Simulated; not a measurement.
**ESR parameters of Rb2MnF5**

Aim: the g tensor that the resonance of Rb2MnF5 should show and the anisotropy of its spins, with the hyperfine coupling at the magnetic ion.

Calculated with an electronic-structure code; DFT, PBE+U, plane-wave PAW, PAW set soft_2, collinear spin, scalar-relativistic.

## (1) Set-up

Symmetry: P4/mmm, No. 123, tetragonal system. The conventional cell has a = 5.985 Å, b = 5.985 Å, c = 4.164 Å, α = 90.00°, β = 90.00°, γ = 90.00°. Nearest to Rb lie 10 F at 2.98 to 2.99 Å. Nearest to Mn lie 6 F at 1.87 to 2.08 Å. Nearest to F lie 1 Mn at 1.87 Å and 4 Rb at 2.98 Å. Nearest to F lie 2 Mn at 2.08 Å and 4 Rb at 2.99 Å. Farther neighbours and most contacts between anions are not listed.

The structure is a relaxed one from the Materials Project, so its cell can be off by a few per cent.

The primitive cell that is run holds one Mn ion, whose images are parallel to it.

## (2) The main run

One collinear run gives the spin density, also at the nuclei; a second pass then couples the two spin channels by spin-orbit coupling for several directions of the moment, which gives orbital moments and direction energies. U = 4 eV on Mn is meant to offset the tendency of semilocal functionals to spread the spin.

Contents of input.yaml:

```yaml
crystal:
  lattice:
    - [5.98546436, 0.0, 0.0]
    - [0.0, 5.98546436, 0.0]
    - [0.0, 0.0, 4.16371982]
  atoms:
    - { symbol: Rb, position: [0.5, 0.0, 0.5] }
    - { symbol: Rb, position: [0.0, 0.5, 0.5] }
    - { symbol: Mn, position: [0.0, 0.0, 0.0], spin: 4.0 }
    - { symbol: F, position: [0.77948169, 0.22051831, 0.0] }
    - { symbol: F, position: [0.22051831, 0.22051831, 0.0] }
    - { symbol: F, position: [0.22051831, 0.77948169, 0.0] }
    - { symbol: F, position: [0.77948169, 0.77948169, 0.0] }
    - { symbol: F, position: [0.0, 0.0, 0.5] }
magnetization:
  spin_polarized: true
kpoints:
  mp_grid: { grid: [3, 3, 4] }
scf:
  lower_state_search: "off"
  occupations: { method: fermi_dirac, width: 0.01 }
hamiltonian:
  xc: pbe
  hubbard: [{ species: Mn, l: d, u_eff: 4 }]
output:
  efg:
    contact_densities: true
    quadrupole_moments_barn: { Rb: 0.1335, Mn: 0.33 }
  forces: true
  eigenstates:
    nscf_kmesh: { grid: [3, 3, 4] }
    top_band: c73
    magnetocrystalline_anisotropy:
      directions:
# [... lines on directions and stored grids left out ...]
```

Launch:

```console
$ dft run input.yaml --threads 2 --pin off --max-ram 5120MiB --backend cpu --events-out ev --progress --plain --runs-dir out
```

Numbers of over 12 decimals in the logs are rounded to 6 here.

The log of the run:

```text
[...]
Rb: output.efg is read without spin–orbit coupling, which moves field gradients at and beside such atoms by some per cent and up to a factor of two; PAW files take it under magnetization.noncollinear and magnetization.spin_orbit
Engine: dft, x86_64-unknown-linux-gnu
Pseudopotentials: kind: paw
Pseudopotential: Rb, paw, valence charge 9, recommended cutoff 420 eV (normal), Rb.paw
Pseudopotential: Mn, paw, valence charge 15, recommended cutoff 420 eV (normal), Mn.paw
Pseudopotential: F, paw, valence charge 7, recommended cutoff 420 eV (normal), F.paw
Functional definition: PBE
  parameter kappa = 0.804
  parameter beta = 0.066725
  exchange = pbe_x(kappa = kappa, mu = beta*pi^2/3)
  correlation = pbe_c(beta = beta)
Crystal: 8 atoms, lattice volume = 149.169 Å³
Basis set: ecut = 420 eV, 2889 PW (Γ), exchange–correlation on 90×90×60 points (8 copies of the dense FFT grid, shifted against one another)
Bands: 44, of which v1, the nominal top of the filled ones, is band 34 counted from 1 (33 counted from 0)
Symmetry: 16 space group operations
Space group: P4/mmm (ITA 123), of the structure as read, at distance tolerance 5.3e-5 Å
Magnetic group: BNS 123.339 (UNI 999), of the structure as read, at distance tolerance 5.3e-5 Å
k-points: 9 of 36
Non-local potential: Rb, projectors of the file, l = 0: 3, l = 1: 2, l = 2: 2
Non-local potential: Mn, projectors of the file, l = 0: 3, l = 1: 2, l = 2: 3, l = 3: 1
Non-local potential: F, projectors of the file, l = 0: 2, l = 1: 2, l = 2: 1
PAW form: soft (Blöchl's): semilocal exchange-correlation on the pseudo side does not see the compensation charge
PAW one-centre angular grid: Rb, 110 points (default); XC on 64 Gauss nodes
PAW one-centre angular grid: Mn, 590 points (default); XC on 64 Gauss nodes
PAW one-centre angular grid: F, 110 points (default); XC on 64 Gauss nodes
Initial density: superposition of atomic densities (chi_scale 0.1, normalization cell, long waves kept (reshape's long-wave potential 0.01 eV rms))
Starting moments: Σ|m| = 4 μB on 1 of 8 sites
Initial wavefunctions: pseudopotential atomic-orbital guess
Functional: x = pbe(κ = 0.804, μ = 0.219515), c = pbe(β = 0.066725)
SCF iter   1: F=—  HF=-14497.017104 eV  |F-HF|=—  |Δ(HF+E_count)|=         —  Δρ=2.43e-1 (↑1.24e-1 ↓2.43e-1)  dr2=1.98e2  dr2_m=6.42e0  M=2.454 μB ∫|m|=2.610 μB  β_m=0.30  ethr=3.10e-3  ⟨swp⟩=8.3  Hψ=3473  notcnv=0
preconditioner: auto → Kerker (q_TF=auto, 2.393 Å⁻¹)  [metal: Δε(μ)=0.002 eV  Ē_g=13.018 eV  σ=0.010 eV  W_gap=0.04  n_scr=38 (ndim 8)  ℏωp=22.8 eV  f_vac=0.142  D(μ)=32.05/eV (n_scr^D=604)]
spin=Collinear: Kerker preconditioning applied to the charge; magnetization (m = ρ↑ − ρ↓) channel mixes plain (no charge-response kernel on spin).
SCF iter   2: F=—  HF=-14483.273360 eV  |F-HF|=—  |Δ(HF+E_count)|=    1.37e1  Δρ=5.16e-2 (↑5.05e-2 ↓5.16e-2)  dr2=9.94e0  dr2_m=3.69e-1  M=4.000 μB ∫|m|=4.183 μB  β_m=0.30  ethr=3.10e-3  ⟨swp⟩=4.8  Hψ=2627  notcnv=0  defer=48
SCF iter   3: F=—  HF=-14481.973002 eV  |F-HF|=—  |Δ(HF+E_count)|=    1.30e0  Δρ=3.30e-2 (↑2.74e-2 ↓3.30e-2)  dr2=3.99e0  dr2_m=2.79e-1  M=4.000 μB ∫|m|=4.235 μB  β_m=0.30  ethr=3.10e-3  ⟨swp⟩=3.1  Hψ=1709  notcnv=0  defer=81
Mixer restart at iter 3: flushing history
spin-set hold released at iteration 3 (the charge has settled, or the pull on large starting moments outlasts its swing): the magnetisation degrees of freedom join the quasi-Newton model from the next iteration; the mixer history was flushed
SCF iter   4: F=—  HF=-14481.696270 eV  |F-HF|=—  |Δ(HF+E_count)|=   2.77e-1  Δρ=2.11e-2 (↑1.69e-2 ↓2.11e-2)  dr2=1.96e0  dr2_m=1.84e-1  M=4.000 μB ∫|m|=4.251 μB  β_m=0.51  ethr=3.10e-3  ⟨swp⟩=3.1  Hψ=1615  notcnv=0  defer=83
SCF iter   5: F=—  HF=-14481.563174 eV  |F-HF|=—  |Δ(HF+E_count)|=   1.33e-1  Δρ=8.13e-3 (↑7.19e-3 ↓8.13e-3)  dr2=6.33e-1  dr2_m=1.63e-2  M=4.000 μB ∫|m|=4.220 μB  β_m=0.65  ethr=2.88e-3  ⟨swp⟩=3.2  Hψ=1395  notcnv=0  defer=80
SCF iter   6: F=—  HF=-14481.393264 eV  |F-HF|=—  |Δ(HF+E_count)|=   1.70e-1  Δρ=3.96e-3 (↑3.50e-3 ↓3.96e-3)  dr2=1.41e-1  dr2_m=3.08e-3  M=4.000 μB ∫|m|=4.189 μB  β_m=0.83  ethr=9.31e-4  ⟨swp⟩=3.3  Hψ=1575  notcnv=0  defer=72
SCF iter   7: F=—  HF=-14481.385993 eV  |F-HF|=—  |Δ(HF+E_count)|=   7.27e-3  Δρ=2.57e-3 (↑2.57e-3 ↓2.27e-3)  dr2=4.82e-2  dr2_m=1.01e-4  M=4.000 μB ∫|m|=4.181 μB  β_m=0.86  ethr=2.07e-4  ⟨swp⟩=3.1  Hψ=1275  notcnv=0  defer=72
SCF iter   8: F=—  HF=-14481.386055 eV  |F-HF|=—  |Δ(HF+E_count)|=   6.26e-5  Δρ=1.00e-3 (↑1.00e-3 ↓8.56e-4)  dr2=1.31e-2  dr2_m=5.40e-5  M=4.000 μB ∫|m|=4.180 μB  β_m=0.93  ethr=7.09e-5  ⟨swp⟩=3.0  Hψ=1299  notcnv=0  defer=72
SCF iter   9: F=—  HF=-14481.391442 eV  |F-HF|=—  |Δ(HF+E_count)|=   5.39e-3  Δρ=4.59e-4 (↑4.30e-4 ↓4.59e-4)  dr2=3.30e-3  dr2_m=6.97e-6  M=4.000 μB ∫|m|=4.180 μB  β_m=0.97  ethr=1.93e-5  ⟨swp⟩=3.2  Hψ=1319  notcnv=0  defer=72
SCF iter  10: F=—  HF=-14481.393552 eV  |F-HF|=—  |Δ(HF+E_count)|=   2.11e-3  Δρ=4.69e-4 (↑4.69e-4 ↓3.99e-4)  dr2=1.30e-3  dr2_m=9.71e-6  M=4.000 μB ∫|m|=4.183 μB  β_m=0.95  ethr=4.86e-6  ⟨swp⟩=3.4  Hψ=1339  notcnv=0  defer=72
SCF iter  11: F=—  HF=-14481.393341 eV  |F-HF|=—  |Δ(HF+E_count)|=   2.11e-4  Δρ=2.50e-4 (↑2.48e-4 ↓2.50e-4)  dr2=4.35e-4  dr2_m=9.10e-7  M=4.000 μB ∫|m|=4.183 μB  β_m=0.90  ethr=1.91e-6  ⟨swp⟩=2.4  Hψ=1316  notcnv=0  defer=72
SCF iter  12: F=—  HF=-14481.393230 eV  |F-HF|=—  |Δ(HF+E_count)|=   1.11e-4  Δρ=1.20e-4 (↑1.11e-4 ↓1.20e-4)  dr2=1.12e-4  dr2_m=1.43e-6  M=4.000 μB ∫|m|=4.182 μB  β_m=0.95  ethr=6.39e-7  ⟨swp⟩=2.2  Hψ=1313  notcnv=0  defer=72
SCF iter  13: F=—  HF=-14481.393225 eV  |F-HF|=—  |Δ(HF+E_count)|=   5.63e-6  Δρ=6.84e-5 (↑6.84e-5 ↓5.54e-5)  dr2=3.73e-5  dr2_m=2.85e-7  M=4.000 μB ∫|m|=4.182 μB  β_m=0.90  ethr=1.65e-7  ⟨swp⟩=2.0  Hψ=1239  notcnv=0  defer=72
SCF iter  14: F=—  HF=-14481.393214 eV  |F-HF|=—  |Δ(HF+E_count)|=   1.04e-5  Δρ=4.37e-5 (↑4.37e-5 ↓3.07e-5)  dr2=7.31e-6  dr2_m=9.16e-8  M=4.000 μB ∫|m|=4.181 μB  β_m=0.95  ethr=5.48e-8  ⟨swp⟩=2.0  Hψ=1406  notcnv=0  defer=72
SCF iter  15: F=—  HF=-14481.393213 eV  |F-HF|=—  |Δ(HF+E_count)|=   9.08e-7  Δρ=5.25e-6 (↑5.22e-6 ↓5.25e-6)  dr2=3.47e-7  dr2_m=2.45e-9  M=4.000 μB ∫|m|=4.181 μB  β_m=0.98  ethr=1.08e-8  ⟨swp⟩=2.0  Hψ=1201  notcnv=0  defer=72
SCF iter  16: F=-14481.393213 eV  HF=-14481.393213 eV  |F-HF|=1.06e-7  |Δ(HF+E_count)|=   3.93e-7  Δρ=1.97e-6 (↑1.97e-6 ↓1.82e-6)  dr2=3.31e-8  dr2_m=3.75e-10  M=4.000 μB ∫|m|=4.181 μB  ethr=1.47e-10  ⟨swp⟩=18.0  Hψ=6440  notcnv=0
SCF 1 converged in 16 iterations: F = -14481.393213 eV  dr2 = 3.31e-8
  greatest PAW one-centre occupation: 1.001 electrons in one spin orbital (limit 2), on the Mn atom at site 2 (counted from 0), in its partial waves of l = 1
NSCF: frozen V_eff on 9 k-points
Magnetocrystalline anisotropy: 0 of 9 k-points coupled
Magnetocrystalline anisotropy: 9 of 9 k-points coupled
WARN: The input density's exchange-correlation potential varies sharply where the density is thin. Do not read a vacuum level from v_tot or v_xc, or from such a field of the output density. On a cell that repeats whose density bears no net charge and no dipole along the vacuum's axis use v_es (v_loc + v_h of the components); under efield.dipole_correction with no amplitude use v_es + v_field, which holds any external [...]
SCF converged after 16 iterations
Magnetization: 4.0000 μB (36.0000 up, 32.0000 down)
Absolute magnetization: 4.1913 μB (∫|ρ↑−ρ↓|, with the PAW one-centre terms)
Spin contamination: 0.0350 ħ² per cell (⟨S²⟩ above its minimum at these occupations)
Per-site moments (μB) at R_I (Å): [(0.000511876, 1.228851), (0.000511876, 1.228851), (3.288328, 0.769984), (0.00376101, 0.769984), (0.00376101, 0.769984), (0.00376101, 0.769984), (0.00376101, 0.769984), (0.092449, 0.858767212875)]
Free energy (F): -14481.393213 eV
Harris-Foulkes:  -14481.393213 eV  (|F-HF|=1.06e-7)
Internal energy: -14481.393213 eV  (E = F + TS)
E sigma→0 (E₀):  -14481.393213 eV
Fermi energy:    4.460433 eV
[...]
--- Forces (eV/Å), atoms counted from 1 ---
  atom   1  Rb    -0.00000000     0.00000000     0.00000000
  atom   2  Rb     0.00000000     0.00000000     0.00000000
  atom   3  Mn    -0.00000000     0.00000000     0.00000000
  atom   4  F     -0.27547979     0.27547979     0.00000000
  atom   5  F      0.27547979     0.27547979     0.00000000
  atom   6  F      0.27547979    -0.27547979     0.00000000
  atom   7  F     -0.27547979    -0.27547979     0.00000000
  atom   8  F     -0.00000000     0.00000000     0.00000000
  max |Σ_I F_I| component: 1.11e-16 eV/Å
--- PAW observables at the nuclei: V_zz in 10²¹ V/m², potentials from the cell's mean, atoms counted from 1 ---
[...]
atom   3  Mn V_zz =    -5.931440   η = 0.0000   by run symmetry: allowed   C_q = -47.3291 MHz
            electrostatic potential = -3022.562185 V   contact ρ = 87792.055452 e/Å³   contact ρ_s (e/Å³): all electrons -2.942566, valence +5.364010
  atom   4  F  V_zz =    +9.289033   η = 0.1393   by run symmetry: allowed
            electrostatic potential = -735.974156 V   contact ρ = 3127.468710 e/Å³   contact ρ_s (e/Å³): all electrons +0.108278, valence +0.122668
  atom   5  F  V_zz =    +9.289033   η = 0.1393   by run symmetry: allowed
            electrostatic potential = -735.974156 V   contact ρ = 3127.468710 e/Å³   contact ρ_s (e/Å³): all electrons +0.108278, valence +0.122668
  atom   6  F  V_zz =    +9.289033   η = 0.1393   by run symmetry: allowed
            electrostatic potential = -735.974156 V   contact ρ = 3127.468710 e/Å³   contact ρ_s (e/Å³): all electrons +0.108278, valence +0.122668
  atom   7  F  V_zz =    +9.289033   η = 0.1393   by run symmetry: allowed
            electrostatic potential = -735.974156 V   contact ρ = 3127.468710 e/Å³   contact ρ_s (e/Å³): all electrons +0.108278, valence +0.122668
  atom   8  F  V_zz =    +6.367277   η = 0.0000   by run symmetry: allowed
            electrostatic potential = -736.178780 V   contact ρ = 3126.949627 e/Å³   contact ρ_s (e/Å³): all electrons +1.214980, valence +1.428067
--- Band table (eV; the first three rows and the last of 18) ---
[...]
Occupation matrices written to <dir>
```

Wall time 77 s (2 threads of AMD EPYC 7R43, shared host); peak memory 0.65 GiB; 2.5 min of CPU time.

The cell carries 4.00 μB, S = 2 on each ion. Mn (atom 3) has 6 F at 1.87 to 2.08 Å round it and 3.29 μB in its sphere.

The spin-orbit pass, by direction of the magnetisation (its table summed over the atoms):

| direction | energy (meV) | orbital moment (μB) | on atom 3 (μB) |
| --- | --- | --- | --- |
| [1 0 0] | 0.0000 | -0.0046 | -0.0066 |
| [0 1 0] | 0.0000 | -0.0046 | -0.0066 |
| [0 0 1] | -1.1030 | -0.0251 | -0.0313 |
| [1 1 0] | -0.0006 | -0.0046 | -0.0066 |
| [1 0 1] | -0.5520 | -0.0149 | -0.0190 |
| [0 1 1] | -0.5520 | -0.0149 | -0.0190 |
| [1 1 1] | -0.3684 | -0.0115 | -0.0148 |

With g(n) = 2.0023 + L(n)/S, L and S summed over the cell's ions (S = 2), fitted to a symmetric tensor and averaged over the point group, the principal values are:

| g | axis x | axis y | axis z |
| --- | --- | --- | --- |
| 1.9898 | 0.00 | 0.00 | 1.00 |
| 2.0000 | 0.00 | 1.00 | 0.00 |
| 2.0000 | 1.00 | 0.00 | 0.00 |

The direction energies per ion, fitted to a tensor and divided by S(S − 1/2), give D = -2.97 cm⁻¹ (-88.9 GHz).

Isotropic hyperfine couplings from the spin density at the nuclei:

| atom | nucleus | atoms with this value | A_iso (MHz) |
| --- | --- | --- | --- |
| 8 | ¹⁹F | 1 | 189.2 |
| 3 | ⁵⁵Mn | 1 | -120.4 |
| 4 | ¹⁹F | 4 | 16.9 |
| 1 | ⁸⁷Rb | 2 | 1.5 |

The ion's own value rests on core polarisation and comes out too small in this program at this level.

## (3) The ladder

No level is known beforehand to be right for these quantities, so U, numerical settings, the datasets and the positions are varied. Also left out: LDA, where the gap closes (under 0.06 eV), so that a single-ion reading fails.

Times are on 2 threads of AMD EPYC 7R43, shared host.

| run | mesh | time | moment (μB) | g₁ | g₂ | g₃ | D (MHz) | A_iso ⁵⁵Mn (MHz) | A_iso ¹⁹F (MHz) |
| --- | --- | --- | --- | --- | --- | --- | --- | --- | --- |
| PBE+U Mn 4 eV | 3×3×4 | 77 s | 4.00 | 1.9898 | 2.0000 | 2.0000 | -88902 | -120.4 | 189.2 |
| PBE | 3×3×4 | 69 s | 4.00 | 1.9904 | 2.0009 | 2.0009 | -1.0e5 | -113.4 | 220.5 |
| PBE+U Mn 2 eV | 3×3×4 | 72 s | 4.00 | 1.9900 | 2.0005 | 2.0005 | -94891 | -117.4 | 204.2 |
| PBE+U Mn 4 eV, relaxed positions | 3×3×4 | 76 s | 4.00 | 1.9895 | 1.9999 | 1.9999 | -86969 | -124.1 | 185.0 |
| PBE+U Mn 4 eV, finer mesh | 4×4×6 | 1.7 min | 4.00 | 1.9897 | 2.0000 | 2.0000 | -88860 | -120.4 | 189.1 |
| PBE+U Mn 4 eV, JTH datasets | 3×3×4 | 77 s | 4.00 | 1.9888 | 1.9996 | 1.9996 | -89410 | -115.6 | 188.1 |

## (4) What goes wrong with a bad setting

One setting is now spoilt on purpose, to see whether the program objects and how far the results move.

input.yaml, as its differences from that of step 2:

```diff
@@ -21,2 +21,3 @@
   occupations: { method: fermi_dirac, width: 0.01 }
+  max_iter: 5
 hamiltonian:
```

The log of the run:

```text
[...]
Rb: output.efg is read without spin–orbit coupling, which moves field gradients at and beside such atoms by some per cent and up to a factor of two; PAW files take it under magnetization.noncollinear and magnetization.spin_orbit
Engine: dft, x86_64-unknown-linux-gnu
Pseudopotentials: kind: paw
Pseudopotential: Rb, paw, valence charge 9, recommended cutoff 420 eV (normal), Rb.paw
Pseudopotential: Mn, paw, valence charge 15, recommended cutoff 420 eV (normal), Mn.paw
Pseudopotential: F, paw, valence charge 7, recommended cutoff 420 eV (normal), F.paw
Functional definition: PBE
  parameter kappa = 0.804
  parameter beta = 0.066725
  exchange = pbe_x(kappa = kappa, mu = beta*pi^2/3)
  correlation = pbe_c(beta = beta)
Crystal: 8 atoms, lattice volume = 149.169 Å³
Basis set: ecut = 420 eV, 2889 PW (Γ), exchange–correlation on 90×90×60 points (8 copies of the dense FFT grid, shifted against one another)
Bands: 44, of which v1, the nominal top of the filled ones, is band 34 counted from 1 (33 counted from 0)
Symmetry: 16 space group operations
[...]
SCF iter   4: F=—  HF=-14481.693925 eV  |F-HF|=—  |Δ(HF+E_count)|=   2.77e-1  Δρ=2.10e-2 (↑1.68e-2 ↓2.10e-2)  dr2=1.96e0  dr2_m=1.84e-1  M=4.000 μB ∫|m|=4.252 μB  β_m=0.51  ethr=3.10e-3  ⟨swp⟩=8.0  Hψ=6070  notcnv=0
SCF iter   5: F=—  HF=-14481.565083 eV  |F-HF|=—  |Δ(HF+E_count)|=   1.29e-1  Δρ=8.20e-3 (↑7.22e-3 ↓8.20e-3)  dr2=6.37e-1  dr2_m=1.67e-2  M=4.000 μB ∫|m|=4.221 μB  β_m=0.65  ethr=2.88e-3  ⟨swp⟩=8.8  Hψ=5972  notcnv=0
Occupation matrices written to <dir>
Error: did not converge after 5 iterations: dr2 = 6.37e-1 (threshold 1.00e-7), under the density mixer `msr1`, which `scf.mixing.algorithm: auto` chose by the deck's other keys (type `scf.mixing.algorithm: msr1` to keep it); raise `scf.max_iter`, which need not help a stalled SCF, or adjust the mixing (`scf.mixing`) or, under a smearing, its width (`scf.occupations.width`, in either direction: another width is another result); this SCF holds its density and magnetisation to the symmetry operations that it keeps, and cannot end on a state that breaks one of them: if the state sought breaks one, re-run with `crystal.symmetry.detect: [rest of the remark cut]
```

The job ended after 6.1 s (2 threads; peak memory 0.54 GiB).

The SCF did not converge, so its numbers describe nothing. The fault: the SCF is cut off. The fix: allow the SCF enough cycles.

## (5) Results

| Quantity | Value |
| --- | --- |
| spin | S = 2 on Mn (as for Mn³⁺ high-spin d⁴), 6 F at 1.87 to 2.08 Å |
| g | ⊥ 2.0000, ∥ 1.9898 |
| D | -2.97 cm⁻¹ (-88.9 GHz) |
| A_iso on F, atom 8 | 189.2 MHz (¹⁹F) |
| A_iso on Mn, atom 3 | -120.4 MHz (⁵⁵Mn) |
| A_iso on F, atom 4 | 16.9 MHz (¹⁹F) |
| A_iso on Rb, atom 1 | 1.5 MHz (⁸⁷Rb) |

In words: As a paramagnet of local spins, Rb2MnF5 has S = 2 on each ion and g = ⊥ 2.0000, ∥ 1.9898, with D = -2.97 cm⁻¹ (-88.9 GHz) (PBE+U Mn 4 eV); the run puts the contact coupling on Mn at -120 MHz. The shift is negative: in a shell less than half full the orbital moment opposes the spin. D < 0: the spin prefers the main axis. The mean g shift is -0.005 at U = 0 eV, -0.005 at U = 2 eV and -0.006 at U = 4 eV. The run with finer mesh moves g by less than 0.0001. Over the levels the principal g values move by up to 0.0009. Other datasets (JTH, at their own cutoff of 1500 eV) move it by 0.0010. Over the levels whose D holds up it spans -3.46 cm⁻¹ (-104 GHz) to -2.97 cm⁻¹ (-88.9 GHz). Relaxing the positions moves the mean g by -0.0002 and D from -88902 to -86969 MHz. Orbital moments are counted in the atomic spheres alone. The contact coupling of a d ion comes from core polarisation, which the runs underestimate, at times by more than half, by the functional and perhaps by the program's treatment of the core; the orbital part of the hyperfine coupling isn't included. The parallel pattern is a device, not a claim about the crystal's order. In it the couplings also hold the fields sent by neighbouring ions, which cancel in part in other patterns, so they aren't those of a dilute ion. In a concentrated magnet the direction energies also hold anisotropic exchange.

[Logs are printed without paths, hosts, clocks, repeated set-up lines and the standing remarks that a program may print on its own settings, such as how far it seeks lower states.]

[Hosts, paths, dates, database ids (printed as entryN), source tags and the programs' standing remarks are cut or masked in the printed files.]

[A later check with an all-electron program, on Mn²⁺ in one crystal, gave about the same coupling, so for Mn the shortfall against experiment is probably not the program's treatment of the core; other ions were not checked so.]
